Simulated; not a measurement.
## hypothetical GdSi3: which magnetic order is lowest

Wanted: the moments of hypothetical GdSi3 and the energy of each order that was tried.

Program: an electronic-structure code. Level of theory: PBE with U = 6 eV on Gd f; plane-wave spin-polarised DFT, collinear, default PAW files, relaxation of atoms and cell. Results are calculated unless marked as measured.

## Step 1: The starting structure

The structure is cubic, space group Pm-3m (No. 221). The conventional cell has a = 4.435 Å, b = 4.435 Å, c = 4.435 Å, α = 90.00°, β = 90.00°, γ = 90.00°. Gd has 12 Si at 3.14 Å nearest. Nearest to Si lie 4 Gd at 3.14 Å and 8 Si at 3.14 Å. invented: EuSn3 (Pm-3m) with Si for Sn, Gd for Eu. Farther neighbours are not listed.

## Step 2: A first, coarse relaxation

Lattice and positions are set free, within the symmetry that the program keeps.

File input.yaml:

```yaml
crystal:
  lattice:
    - [4.434615, 0.0, 0.0]
    - [0.0, 4.434615, 0.0]
    - [0.0, 0.0, 4.434615]
  atoms:
    - { symbol: Gd, position: [0.0, 0.0, 0.0], spin: 7.0 }
    - { symbol: Si, position: [0.0, 0.5, 0.5] }
    - { symbol: Si, position: [0.5, 0.5, 0.0] }
    - { symbol: Si, position: [0.5, 0.0, 0.5] }
magnetization:
  spin_polarized: true
kpoints:
  mp_grid: { grid: [6, 6, 6] }
hamiltonian:
  xc: pbe
  hubbard:
    sites: [{ species: Gd, l: f, u_eff: 6.0 }]
    projectors: ortho-atomic
scf:
  occupations: { method: fermi_dirac, width: 0.1 }
  lower_state_search: "off"
relax:
  adjacent_minimum: "off"
  f_tol: 0.05
  max_steps: 40
  cell: { stress_tol: 0.5 }
```

On the command line:

```
> dft run input.yaml --threads 2 --pin off --max-ram 5120MiB --backend cpu --events-out ev --progress --plain --runs-dir out
```

Numbers of over 12 decimals in the logs are rounded to 6 here.

What it wrote:

```text
Engine: dft, aarch64-unknown-linux-gnu
Pseudopotentials: kind: paw
Pseudopotential: Gd, paw, valence charge 18, recommended cutoff 420 eV (normal), Gd.paw
Pseudopotential: Si, paw, valence charge 4, recommended cutoff 420 eV (normal), Si.paw
Functional definition: PBE
  parameter kappa = 0.804
  parameter beta = 0.066725
  exchange = pbe_x(kappa = kappa, mu = beta*pi^2/3)
  correlation = pbe_c(beta = beta)
Crystal: 4 atoms, lattice volume = 87.210 Å³
Basis set: ecut = 420 eV, 1743 PW (Γ), exchange–correlation on 60×60×60 points (8 copies of the dense FFT grid, shifted against one another)
Bands: 23, of which v1, the nominal top of the filled ones, is band 15 counted from 1 (14 counted from 0)
Symmetry: 48 space group operations
Space group: Pm-3m (ITA 221), of the structure as read, at distance tolerance 4.4e-5 Å
Magnetic group: BNS 221.92 (UNI 1594), of the structure as read, at distance tolerance 4.4e-5 Å
k-points: 20 of 216
Non-local potential: Gd, projectors of the file, l = 0: 3, l = 1: 2, l = 2: 2, l = 3: 3
Non-local potential: Si, projectors of the file, l = 0: 2, l = 1: 2, l = 2: 2
PAW form: soft (Blöchl's): semilocal exchange-correlation on the pseudo side does not see the compensation charge
PAW one-centre angular grid: Gd, 590 points (default); XC on 64 Gauss nodes
PAW one-centre angular grid: Si, 110 points (default); XC on 64 Gauss nodes
Initial density: superposition of atomic densities (chi_scale 0.1, normalization cell, long waves kept (reshape's long-wave potential 0.00 eV rms))
Starting moments: Σ|m| = 7 μB on 1 of 4 sites
Initial wavefunctions: pseudopotential atomic-orbital guess
Functional: x = pbe(κ = 0.804, μ = 0.219515), c = pbe(β = 0.066725)
SCF iter   1: F=—  HF=-11237.066102 eV  |F-HF|=—  |Δ(HF+E_count)|=         —  Δρ=1.85e-1 (↑1.43e-1 ↓1.85e-1)  dr2=1.51e0  dr2_m=2.14e1  M=7.444 μB ∫|m|=7.510 μB  β_m=1.00  ethr=3.10e-3  ⟨swp⟩=5.5  Hψ=4430  notcnv=0
preconditioner: auto → Kerker (q_TF=auto, 2.284 Å⁻¹)  [metal: Δε(μ)=0.028 eV  Ē_g=9.006 eV  σ=0.100 eV  W_gap=0.07  n_scr=18 (ndim 8)  ℏωp=19.9 eV  f_vac=0.000  D(μ)=1.91/eV (n_scr^D=6)]
spin=Collinear: Kerker preconditioning applied to the charge; magnetization (m = ρ↑ − ρ↓) channel mixes plain (no charge-response kernel on spin).
SCF iter   2: F=—  HF=-11233.050942 eV  |F-HF|=—  |Δ(HF+E_count)|=    4.02e0  Δρ=2.69e-2 (↑8.88e-3 ↓2.69e-2)  dr2=6.64e-1  dr2_m=1.42e-1  M=7.185 μB ∫|m|=7.323 μB  β_m=0.30  ethr=3.10e-3  ⟨swp⟩=2.4  Hψ=2238  notcnv=0  defer=29
SCF iter   3: F=—  HF=-11236.708671 eV  |F-HF|=—  |Δ(HF+E_count)|=    3.66e0  Δρ=1.30e-2 (↑1.26e-2 ↓1.30e-2)  dr2=7.44e-2  dr2_m=1.18e-1  M=7.159 μB ∫|m|=7.289 μB  β_m=0.30  ethr=2.21e-3  ⟨swp⟩=2.6  Hψ=1952  notcnv=0  defer=29
SCF iter   4: F=—  HF=-11238.263290 eV  |F-HF|=—  |Δ(HF+E_count)|=    1.55e0  Δρ=9.51e-3 (↑9.51e-3 ↓8.01e-3)  dr2=9.11e-3  dr2_m=6.00e-2  M=7.145 μB ∫|m|=7.270 μB  β_m=0.30  ethr=2.48e-4  ⟨swp⟩=3.0  Hψ=2202  notcnv=0  defer=27
SCF iter   5: F=—  HF=-11238.972954 eV  |F-HF|=—  |Δ(HF+E_count)|=   7.10e-1  Δρ=7.73e-3 (↑7.73e-3 ↓4.60e-3)  dr2=4.95e-3  dr2_m=2.99e-2  M=7.133 μB ∫|m|=7.256 μB  β_m=0.30  ethr=3.04e-5  ⟨swp⟩=2.2  Hψ=1676  notcnv=0  defer=22
Mixer restart at iter 5: flushing history
spin-set hold released at iteration 5 (site moments contracting): the magnetisation degrees of freedom join the quasi-Newton model from the next iteration; the mixer history was flushed
SCF iter   6: F=—  HF=-11239.312172 eV  |F-HF|=—  |Δ(HF+E_count)|=   3.39e-1  Δρ=5.54e-3 (↑5.54e-3 ↓2.72e-3)  dr2=4.02e-3  dr2_m=1.33e-2  M=7.124 μB ∫|m|=7.246 μB  β_m=0.65  ethr=1.65e-5  ⟨swp⟩=2.1  Hψ=1722  notcnv=0  defer=22
[...]
SCF iter  12: F=-11239.644527 eV  HF=-11239.644527 eV  |F-HF|=9.70e-10  |Δ(HF+E_count)|=   6.87e-9  Δρ=7.66e-7 (↑7.49e-7 ↓7.66e-7)  dr2=2.91e-9  dr2_m=1.76e-11  M=7.095 μB ∫|m|=7.214 μB  ethr=3.33e-10  ⟨swp⟩=4.1  Hψ=2708  notcnv=0
SCF 1 converged in 12 iterations: F = -11239.644527 eV  dr2 = 2.91e-9
[...]
relax step   1: F+E_penalty+E_count = -11239.64452744 eV  Δ(F+E_penalty+E_count) = +0.000e0 eV  max|allowed force component| = 9.943e-31 eV/Å  Δτ_max = 0.0000 Å  P = -10.216 GPa  Ω = 87.210 Å³  (12 SCF iters, dr2 threshold 1.00e-7 eV, accepted)
[...]
relax step   2: F+E_penalty+E_count = -11240.16219808 eV  Δ(F+E_penalty+E_count) = -5.177e-1 eV  max|allowed force component| = 5.277e-31 eV/Å  Δτ_max = 0.0000 Å  P = -2.312 GPa  Ω = 75.067 Å³  energy of the carried Pulay correction = +1.500e-3 eV  (7 SCF iters, dr2 threshold 4.00e-7 eV, accepted)
[...]
relax step   4: F+E_penalty+E_count = -11240.17903230 eV  Δ(F+E_penalty+E_count) = -1.623e-3 eV  max|allowed force component| = 2.737e-31 eV/Å  Δτ_max = 0.0000 Å  P = -0.011 GPa  Ω = 72.842 Å³  energy of the carried Pulay correction = +1.800e-3 eV  (5 SCF iters, dr2 threshold 4.00e-7 eV, accepted)
[...]
relax step   5: F+E_penalty+E_count = -11240.17833036 eV  Δ(F+E_penalty+E_count) = +7.019e-4 eV  max|allowed force component| = 4.239e-31 eV/Å  Δτ_max = 0.0000 Å  P = -0.030 GPa  Ω = 72.842 Å³  stress off target by 2.99e-2 GPa  SCF on the basis re-selected at this cell (its energy is not comparable with the rows above)  (5 SCF iters)
basis re-selected at this cell: Δ(F+E_penalty+E_count) = +7.019e-4 eV, ΔP = -0.019 GPa vs the last step (what re-selecting the basis moved, of the pressure what is left beyond the Pulay correction that the steps carried, after the strain that the cell walked since its last selection, with what the two solves' SCF thresholds leave and, on support functions, any second-order correction that the steps lacked; it is no m [...]
SCF converged after 5 iterations
Magnetization: 7.0284 μB (18.5142 up, 11.4858 down)
Absolute magnetization: 7.1886 μB (∫|ρ↑−ρ↓|, with the PAW one-centre terms)
Spin contamination: 0.1217 ħ² per cell (⟨S²⟩ above its minimum at these occupations)
Per-site moments (μB) at R_I (Å): [(7.018909, 1.218156), (-0.020649, 1.218156), (-0.020649, 1.218156), (-0.020649, 1.218156)]
Free energy (F): -11240.178330 eV
Harris-Foulkes:  -11240.178330 eV  (|F-HF|=6.18e-11)
Internal energy: -11240.099788 eV  (E = F + TS)
E sigma→0 (E₀):  -11240.139059 eV
Entropy (-TS):   -0.078542 eV (-19.636 meV/atom)
Fermi energy:    11.876476 eV
--- Per-component energies (eV) ---
  E_band       = 16.651604
  E_kinetic    = 527.691863
  E_local      = -2438.625870  (includes V_loc(G=0)·N_el)
  E_nonlocal   = 360.013109
  E_hartree    = 1046.221920
  E_xc         = -402.690560
  E_vxc        = -398.198503  (∫ρ·V_xc dr)
  E_hubbard    = 0.185884  (on-site DFT+U / exact-exchange correction)
  E_vhub       = -20.758677  (the Hubbard potential's part of the band-sum identity)
  E_paw        = -7983.056286  (= ΣΔE_a)
  E_vpaw       = -105.914177  (= ΣTr[D̂ρ^β])
  E_aug_tail   = 0.000024  (compensation charges beyond the density's cutoff)
  E_ewald      = -2349.839872
  E_smearing   = -0.078542  (= −TS)
  E_closure    = 0.000000  (closes the sum)
  Σ components = -11240.178330   (vs F -11240.178330, Δ=0.00e0)
--- Forces (eV/Å), atoms counted from 1 ---
  atom   1  Gd     0.00000000    -0.00000000     0.00000000
  atom   2  Si     0.00000000    -0.00000000     0.00000000
  atom   3  Si     0.00000000    -0.00000000     0.00000000
  atom   4  Si     0.00000000     0.00000000     0.00000000
  max |Σ_I F_I| component: 5.40e-31 eV/Å
--- Stress (GPa, compression-positive) ---
       -0.029941       0.000000       0.000000
       -0.000000      -0.029941       0.000000
        0.000000       0.000000      -0.029941
  P = ⅓ Tr σ = -0.0299 GPa (-0.299 kbar)
Occupation matrices written to <dir>
--- Relaxed structure (4 steps of the walk, 4 accepted, 1 SCFs on fresh bases) ---
  F+E_penalty+E_count = -11240.17833036 eV   max|allowed force component| = 4.239e-31 eV/Å   (the final SCF, on the basis selected at the relaxed cell)
  cell:  # Å, volume = 72.8421 Å³
    - [4.176323, 0, 0]
    - [0, 4.176323, 0]
    - [0, 0, 4.176323]
  atoms:
    - { symbol: Gd, position: [0, 0, 0] }
    - { symbol: Si, position: [0, 0.5, 0.5] }
    - { symbol: Si, position: [0.5, 0.5, 0] }
    - { symbol: Si, position: [0.5, 0, 0.5] }
```

Elapsed: 13 s, on 2 threads of Arm Neoverse V1, shared host; peak memory 0.47 GiB; 25 s of CPU time.

Step by step:

```tsv
step	energy less that of the first step (eV)	largest force component (eV/Å)	pressure (GPa)	volume (Å³)
1	0.0000	0.0000	-10.22	87.21
2	-0.5177	0.0000	-2.31	75.07
3	-0.5329	0.0000	0.80	72.13
4	-0.5345	0.0000	-0.01	72.84
5*	-0.5338	0.0000	-0.03	72.84
```

Relaxation steps marked * repeat the geometry before them on a plane-wave basis chosen anew for their cell, so energy and pressure can jump there.

The run keeps the 48 symmetry operations that it works with, so distortions that break them were not tested.

```tsv
conventional cell, symmetrised	before	after	change
a (Å)	4.435	4.176	-5.8 %
b (Å)	4.435	4.176	-5.8 %
c (Å)	4.435	4.176	-5.8 %
volume (Å³/atom)	21.80	18.21	-16.5 %
```

Final coordinates:

```xyz
4
Lattice="4.1763 0.0000 0.0000 0.0000 4.1763 0.0000 0.0000 0.0000 4.1763" Properties=species:S:1:pos:R:3 pbc="T T T"
Gd    0.0000    0.0000    0.0000
Si    0.0000    2.0882    2.0882
Si    2.0882    2.0882    0.0000
Si    2.0882    0.0000    2.0882
```

The relaxation ends with a pressure of -0.03 GPa.

## Step 3: Relaxation

This relaxation starts from the cell in which the run before ended, with a plane-wave basis chosen for that cell.

input.yaml, the sections that differ from step 2:

```yaml
crystal:
  lattice:
    - [4.17632279, 0.0, 0.0]
    - [0.0, 4.17632279, 0.0]
    - [0.0, 0.0, 4.17632279]
  atoms:
    - { symbol: Gd, position: [0.0, 0.0, 0.0], spin: 7.0 }
    - { symbol: Si, position: [0.0, 0.5, 0.5] }
    - { symbol: Si, position: [0.5, 0.5, 0.0] }
    - { symbol: Si, position: [0.5, 0.0, 0.5] }
kpoints:
  mp_grid: { grid: [10, 10, 10] }
relax:
  adjacent_minimum: "off"
  f_tol: 0.01
  max_steps: 60
  cell: {}
# magnetization, hamiltonian, scf: as in step 2
```

What it wrote:

```text
[...]
Crystal: 4 atoms, lattice volume = 72.842 Å³
Basis set: ecut = 420 eV, 1365 PW (Γ), exchange–correlation on 60×60×60 points (8 copies of the dense FFT grid, shifted against one another)
Bands: 23, of which v1, the nominal top of the filled ones, is band 15 counted from 1 (14 counted from 0)
Symmetry: 48 space group operations
[...]
k-points: 56 of 1000
[...]
Starting moments: Σ|m| = 7 μB on 1 of 4 sites
[...]
SCF iter   1: F=—  HF=-11237.761590 eV  |F-HF|=—  |Δ(HF+E_count)|=         —  Δρ=2.02e-1 (↑1.52e-1 ↓2.02e-1)  dr2=1.76e0  dr2_m=2.09e1  M=7.340 μB ∫|m|=7.440 μB  β_m=1.00  ethr=3.10e-3  ⟨swp⟩=6.1  Hψ=12749  notcnv=0
[...]
SCF iter  15: F=-11240.207556 eV  HF=-11240.207556 eV  |F-HF|=2.49e-9  |Δ(HF+E_count)|=   1.03e-8  Δρ=3.16e-6 (↑3.16e-6 ↓1.87e-6)  dr2=2.87e-9  dr2_m=3.96e-9  M=7.006 μB ∫|m|=7.202 μB  ethr=3.33e-10  ⟨swp⟩=4.3  Hψ=7881  notcnv=0
SCF 1 converged in 15 iterations: F = -11240.207556 eV  dr2 = 2.87e-9
[...]
relax step   1: F+E_penalty+E_count = -11240.20755609 eV  Δ(F+E_penalty+E_count) = +0.000e0 eV  max|allowed force component| = 4.735e-30 eV/Å  Δτ_max = 0.0000 Å  P = -0.437 GPa  Ω = 72.842 Å³  (15 SCF iters, dr2 threshold 1.00e-7 eV, accepted)
[...]
relax step   2: F+E_penalty+E_count = -11240.20781365 eV  Δ(F+E_penalty+E_count) = -2.576e-4 eV  max|allowed force component| = 4.992e-31 eV/Å  Δτ_max = 0.0000 Å  P = +0.371 GPa  Ω = 72.130 Å³  energy of the carried Pulay correction = +9.844e-5 eV  (5 SCF iters, dr2 threshold 4.00e-7 eV, accepted)
[...]
relax step   4: F+E_penalty+E_count = -11240.20809657 eV  Δ(F+E_penalty+E_count) = +4.506e-5 eV  max|allowed force component| = 1.144e-30 eV/Å  Δτ_max = 0.0000 Å  P = -0.004 GPa  Ω = 72.455 Å³  stress off target by 4.42e-3 GPa  SCF on the basis re-selected at this cell (its energy is not comparable with the rows above)  (5 SCF iters)
[...]
SCF converged after 5 iterations
Magnetization: 7.0044 μB (18.5022 up, 11.4978 down)
Absolute magnetization: 7.2014 μB (∫|ρ↑−ρ↓|, with the PAW one-centre terms)
[...]
Per-site moments (μB) at R_I (Å): [(7.017071, 1.215997), (-0.025724, 1.215997), (-0.025724, 1.215997), (-0.025724, 1.215997)]
Free energy (F): -11240.208097 eV
[...]
Internal energy: -11240.143145 eV  (E = F + TS)
E sigma→0 (E₀):  -11240.175621 eV
Entropy (-TS):   -0.064952 eV (-16.238 meV/atom)
Fermi energy:    11.995139 eV
[...]
--- Stress (GPa, compression-positive) ---
       -0.004421       0.000000       0.000000
        0.000000      -0.004421      -0.000000
        0.000000      -0.000000      -0.004421
  P = ⅓ Tr σ = -0.0044 GPa (-0.044 kbar)
Occupation matrices written to <dir>
--- Relaxed structure (3 steps of the walk, 3 accepted, 1 SCFs on fresh bases) ---
[...]
cell:  # Å, volume = 72.4554 Å³
    - [4.168920, 0, 0]
    - [0, 4.168920, 0]
    - [0, 0.0, 4.168920]
  atoms:
    - { symbol: Gd, position: [0, 0, 0] }
    - { symbol: Si, position: [0, 0.500000, 0.500000] }
    - { symbol: Si, position: [0.500000, 0.500000, 0] }
    - { symbol: Si, position: [0.500000, 0, 0.500000] }
```

Wall time 26 s (2 threads); peak memory 0.56 GiB; 50 s of CPU time.

Relaxation path:

```tsv
step	energy less that of the first step (eV)	largest force component (eV/Å)	pressure (GPa)	volume (Å³)
1	0.0000	0.0000	-0.44	72.84
2	-0.0003	0.0000	0.37	72.13
3	-0.0006	0.0000	0.00	72.46
4*	-0.0005	0.0000	0.00	72.46
```

Relaxation steps marked * repeat the geometry before them on a plane-wave basis chosen anew for their cell, so energy and pressure can jump there.

Forces are held to the 48 operations that the run works with; a distortion that breaks them can't arise in this run.

```tsv
conventional cell, symmetrised	before	after	change
a (Å)	4.176	4.169	-0.2 %
b (Å)	4.176	4.169	-0.2 %
c (Å)	4.176	4.169	-0.2 %
volume (Å³/atom)	18.21	18.11	-0.5 %
```

## Step 4: Start 1: ferro +

The density is converged from the given moments; the state reached depends on that start.

All moments start parallel, the simplest order.

input.yaml, the sections that differ from step 3:

```yaml
crystal:
  lattice:
    - [4.16892049, 0.0, 0.0]
    - [0.0, 4.16892049, 0.0]
    - [0.0, 0.0, 4.16892049]
  atoms:
    - { symbol: Gd, position: [0.0, 0.0, 0.0], spin: 7.0 }
    - { symbol: Si, position: [0.0, 0.5, 0.5] }
    - { symbol: Si, position: [0.5, 0.5, 0.0] }
    - { symbol: Si, position: [0.5, 0.0, 0.5] }
scf:
  occupations: { method: fermi_dirac, width: 0.1 }
checkpoint:
  write: ground.run
  compress: false
  write_wavefunctions: false
  write_every: 100000
# magnetization, kpoints, hamiltonian: as in step 3
# relax: removed
```

What it wrote:

```text
[...]
Crystal: 4 atoms, lattice volume = 72.455 Å³
Basis set: ecut = 420 eV, 1365 PW (Γ)
Bands: 23, of which v1, the nominal top of the filled ones, is band 15 counted from 1 (14 counted from 0)
Symmetry: 48 space group operations
[...]
k-points: 56 of 1000
[...]
Starting moments: Σ|m| = 7 μB on 1 of 4 sites
[...]
SCF iter   1: F=—  HF=-11239.623017 eV  |F-HF|=—  |Δ(HF+E_count)|=         —  Δρ=3.87e-2 (↑1.37e-2 ↓3.87e-2)  dr2=1.21e0  dr2_m=2.47e-1  M=6.942 μB ∫|m|=7.156 μB  β_m=0.30  ethr=3.10e-3  ⟨swp⟩=6.0  Hψ=12496  notcnv=0
[...]
SCF iter   9: F=-11240.208174 eV  HF=-11240.208174 eV  |F-HF|=4.51e-10  |Δ(HF+E_count)|=   7.86e-8  Δρ=1.02e-6 (↑1.02e-6 ↓9.33e-7)  dr2=1.26e-9  dr2_m=3.74e-10  M=7.004 μB ∫|m|=7.201 μB  ethr=3.33e-10  ⟨swp⟩=3.6  Hψ=10460  notcnv=0
SCF 1 converged in 9 iterations: F = -11240.208174 eV  dr2 = 1.26e-9
[...]
SCF converged after 9 iterations
Magnetization: 7.0044 μB (18.5022 up, 11.4978 down)
Absolute magnetization: 7.2014 μB (∫|ρ↑−ρ↓|, with the PAW one-centre terms)
[...]
Per-site moments (μB) at R_I (Å): [(7.017071, 1.215997), (-0.025723, 1.215997), (-0.025723, 1.215997), (-0.025723, 1.215997)]
Free energy (F): -11240.208174 eV
[...]
Internal energy: -11240.143222 eV  (E = F + TS)
E sigma→0 (E₀):  -11240.175698 eV
Entropy (-TS):   -0.064952 eV (-16.238 meV/atom)
Fermi energy:    11.995107 eV
[...]
Occupation matrices written to <dir>
```

It took 8 s on 2 threads; peak memory 0.54 GiB.

In the SCF lines HF is the Harris–Foulkes energy and dr2 the Hartree energy of the density residual, in eV; the loop may stop once dr2 is under the threshold and the program's other checks hold. Hψ counts applications of the Hamiltonian.

Site moment by atom:

```tsv
atom	site moment (μB)
Gd1	7.02
Si2	-0.03
Si3	-0.03
Si4	-0.03
```

The run ends ferromagnetic, with moments up to 7.02 μB.

## Step 5: Start 2: antiferro q=(1/2,1/2,1/2) +−

Wavevectors q are in fractions of the reciprocal vectors of the first cell as typed.

Now an order with opposed moments, at the same cutoff and smearing.

The cell is doubled to 8 atoms to hold this order.

input.yaml, the sections that differ from step 4:

```yaml
crystal:
  lattice:
    - [8.33784098, 0.0, 0.0]
    - [4.16892049, 4.16892049, 0.0]
    - [4.16892049, 0.0, 4.16892049]
  atoms:
    - { symbol: Gd, position: [0.0, 0.0, 0.0], spin: 7.0 }
    - { symbol: Gd, position: [0.5, 0.0, 0.0], spin: -7.0 }
    - { symbol: Si, position: [0.5, 0.5, 0.5] }
    - { symbol: Si, position: [0.0, 0.5, 0.5] }
    - { symbol: Si, position: [0.0, 0.5, 0.0] }
    - { symbol: Si, position: [0.5, 0.5, 0.0] }
    - { symbol: Si, position: [0.0, 0.0, 0.5] }
    - { symbol: Si, position: [0.5, 0.0, 0.5] }
kpoints:
  mp_grid: { grid: [5, 10, 10] }
# magnetization, hamiltonian, scf, checkpoint: as in step 4
```

What it wrote:

```text
[...]
Crystal: 8 atoms, lattice volume = 144.911 Å³
Basis set: ecut = 420 eV, 2741 PW (Γ)
Bands: 45, of which v1, the nominal top of the filled ones, is band 30 counted from 1 (29 counted from 0)
Symmetry: 48 space group operations
[...]
k-points: 28 of 500
[...]
Starting moments: Σ|m| = 14 μB on 2 of 8 sites
Starting magnetic order: antiferromagnet; a translation exchanges its spin sublattices: spin-degenerate at every k-point
[...]
SCF iter   1: F=—  HF=-22479.078547 eV  |F-HF|=—  |Δ(HF+E_count)|=         —  Δρ=3.01e-2 (↑3.01e-2 ↓3.01e-2)  dr2=2.45e0  dr2_m=5.54e-1  M=0.000 μB ∫|m|=14.303 μB  β_m=0.30  ethr=3.10e-3  ⟨swp⟩=8.4  Hψ=6168  notcnv=0  defer=7
[...]
SCF iter   9: F=-22480.425856 eV  HF=-22480.425856 eV  |F-HF|=8.66e-10  |Δ(HF+E_count)|=   7.96e-8  Δρ=1.13e-6 (↑1.13e-6 ↓1.13e-6)  dr2=7.44e-9  dr2_m=7.74e-11  M=0.000 μB ∫|m|=14.397 μB  ethr=1.67e-10  ⟨swp⟩=11.6  Hψ=5502  notcnv=0
SCF 1 converged in 9 iterations: F = -22480.425856 eV  dr2 = 7.44e-9
[...]
SCF converged after 9 iterations
Magnetization: 0.0000 μB (30.0000 up, 30.0000 down)
Absolute magnetization: 14.3969 μB (∫|ρ↑−ρ↓|, with the PAW one-centre terms)
[...]
Per-site moments (μB) at R_I (Å): [(7.034990, 1.215997), (-7.034990, 1.215997), (3.846356918768548e-16, 1.215997), (-3.846356918768548e-16, 1.215997), (-7.831851017461931e-16, 1.215997), (7.831851017461931e-16, 1.215997), (1.6595816343900135e-16, 1.215997), (-1.6595816343900135e-16, 1.215997)]
Free energy (F): -22480.425856 eV
[...]
Internal energy: -22480.295757 eV  (E = F + TS)
E sigma→0 (E₀):  -22480.360806 eV
Entropy (-TS):   -0.130100 eV (-16.262 meV/atom)
Fermi energy:    11.994447 eV
[...]
Occupation matrices written to <dir>
```

It took 11 s on 2 threads; peak memory 0.73 GiB; 22 s of CPU time.

Site moment by atom:

```tsv
atom	site moment (μB)
Gd1	7.03
Gd2	-7.03
Si3	0.00
Si4	0.00
Si5	0.00
Si6	0.00
Si7	0.00
Si8	0.00
```

The run ends antiferromagnetic, with moments up to 7.03 μB, 1.19 meV an atom below the first run in free energy.

[end of part 1 of 2]

[Logs and program files are shortened in this print: banners, set-up blocks, solver, clock and traceback lines can be left out without a mark of their own.]

[Logs are printed without paths, hosts, clocks, repeated set-up lines and the standing remarks that a program may print on its own settings, such as how far it seeks lower states.]

[Hosts, paths, dates, database ids (printed as entryN), source tags and the programs' standing remarks are cut or masked in the printed files.]

[Where a cell is said to come from a database of computed structures, the database is the Materials Project.]
